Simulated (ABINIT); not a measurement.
LiHF2 (C2/m), treated twice.

It takes space group C2/m (No. 12, monoclinic). The conventional cell has a = 5.095 Å, b = 3.070 Å, c = 4.903 Å, α = 90.00°, β = 121.02°, γ = 90.00°. Nearest to Li lie 6 F at 2.00 to 2.04 Å. Nearest to H lie 2 F at 1.14 Å. Nearest to F lie 1 H at 1.14 Å and 3 Li at 2.00 to 2.04 Å. Farther neighbours and most contacts between anions are not listed.

```xyz
4
Lattice="2.5475 -1.5349 0.0000 2.5475 1.5349 0.0000 -2.5269 0.0000 4.2015" Properties=species:S:1:pos:R:3 pbc="T T T"
Li    0.0000    0.0000    0.0000
H    -1.2635    0.0000    2.1008
F    -0.8280    0.0000    3.1541
F     3.3961    0.0000    1.0474
```

The cell and positions are those that the Materials Project relaxed with its own functionals (PBE, PBE+U or r2SCAN), kept fixed.

The first (ABINIT, G0W0 on PBEsol, norm-conserving files, 4×4×2 mesh, 22 bands, screening to 87.1 eV, Godby-Needs plasmon pole) moved the gap on the mesh from 8.41 eV to 12.98 eV.

**Question.** What gap does the second give (ABINIT, QSGW on PBEsol, norm-conserving files, 4×4×2 mesh, 22 bands, screening to 87.1 eV, Godby-Needs plasmon pole, carried to self-consistency)?

14.54 eV, that is +1.56 eV from the first. Updating levels and orbitals weakens the screening, and without vertex terms the gap overshoots.

The 4×4×2 mesh is coarse for this cell, which bears on the long-range parts of exchange and screening.

In the updated screening the q = 0 part is built from Kohn-Sham bands under a rigid shift, the other q from the quasiparticle levels.

Wall times in the study that this comes from, which may hold more runs than are used here (ABINIT, PBEsol, LiHF2, 4 atoms, cutoff 36 Ha), all on 4 MPI ranks of Arm Neoverse V1, shared host:

| run | k-mesh | bands | screening cutoff | frequencies | runs | wall time |
| --- | --- | --- | --- | --- | --- | --- |
| SCF | 8×8×6 | – | – | – | 1 | 29 s |
| states at fixed density | 4×4×2 | 26 | – | – | 1 | 4.5 s |
| screening | 4×4×2 | 22 | 3.2 Ha | plasmon pole | 1 | 4.5 s |
| G0W0 self-energy | 4×4×2 | 22 | 3.2 Ha | plasmon pole | 1 | 2.6 s |
| QSGW self-energy, one cycle | 4×4×2 | 22 | 3.2 Ha | plasmon pole | 5 | 18 s each |
| screening, one cycle | 4×4×2 | 22 | 3.2 Ha | plasmon pole | 8 | 2.8 to 4.1 s each |

Each time is that of one step. Some steps read the files of earlier runs, which need not all be listed here.

[Paths, hosts, dates, memory and timing lines, banners, echoed tables and standing remarks are left out of the program output.]

[Logs are printed without paths, hosts, clocks, repeated set-up lines and the standing remarks that a program may print on its own settings, such as how far it seeks lower states.]

[Runs of the session that timed out or met a known fault of the program may be left out.]

[Hosts, paths, dates, database ids (printed as entryN), source tags and the programs' standing remarks are cut or masked in the printed files.]

[G0W0 gaps are taken among the corrected bands and points alone; a level outside them can change the order at an edge.]

[Where the unnamed code stands beside ABINIT at settings called matched, ABINIT's density can come from a denser mesh and the files from another edition; pairs whose starting gaps differed by over 0.03 eV were left out, so agreement reads better than it is.]
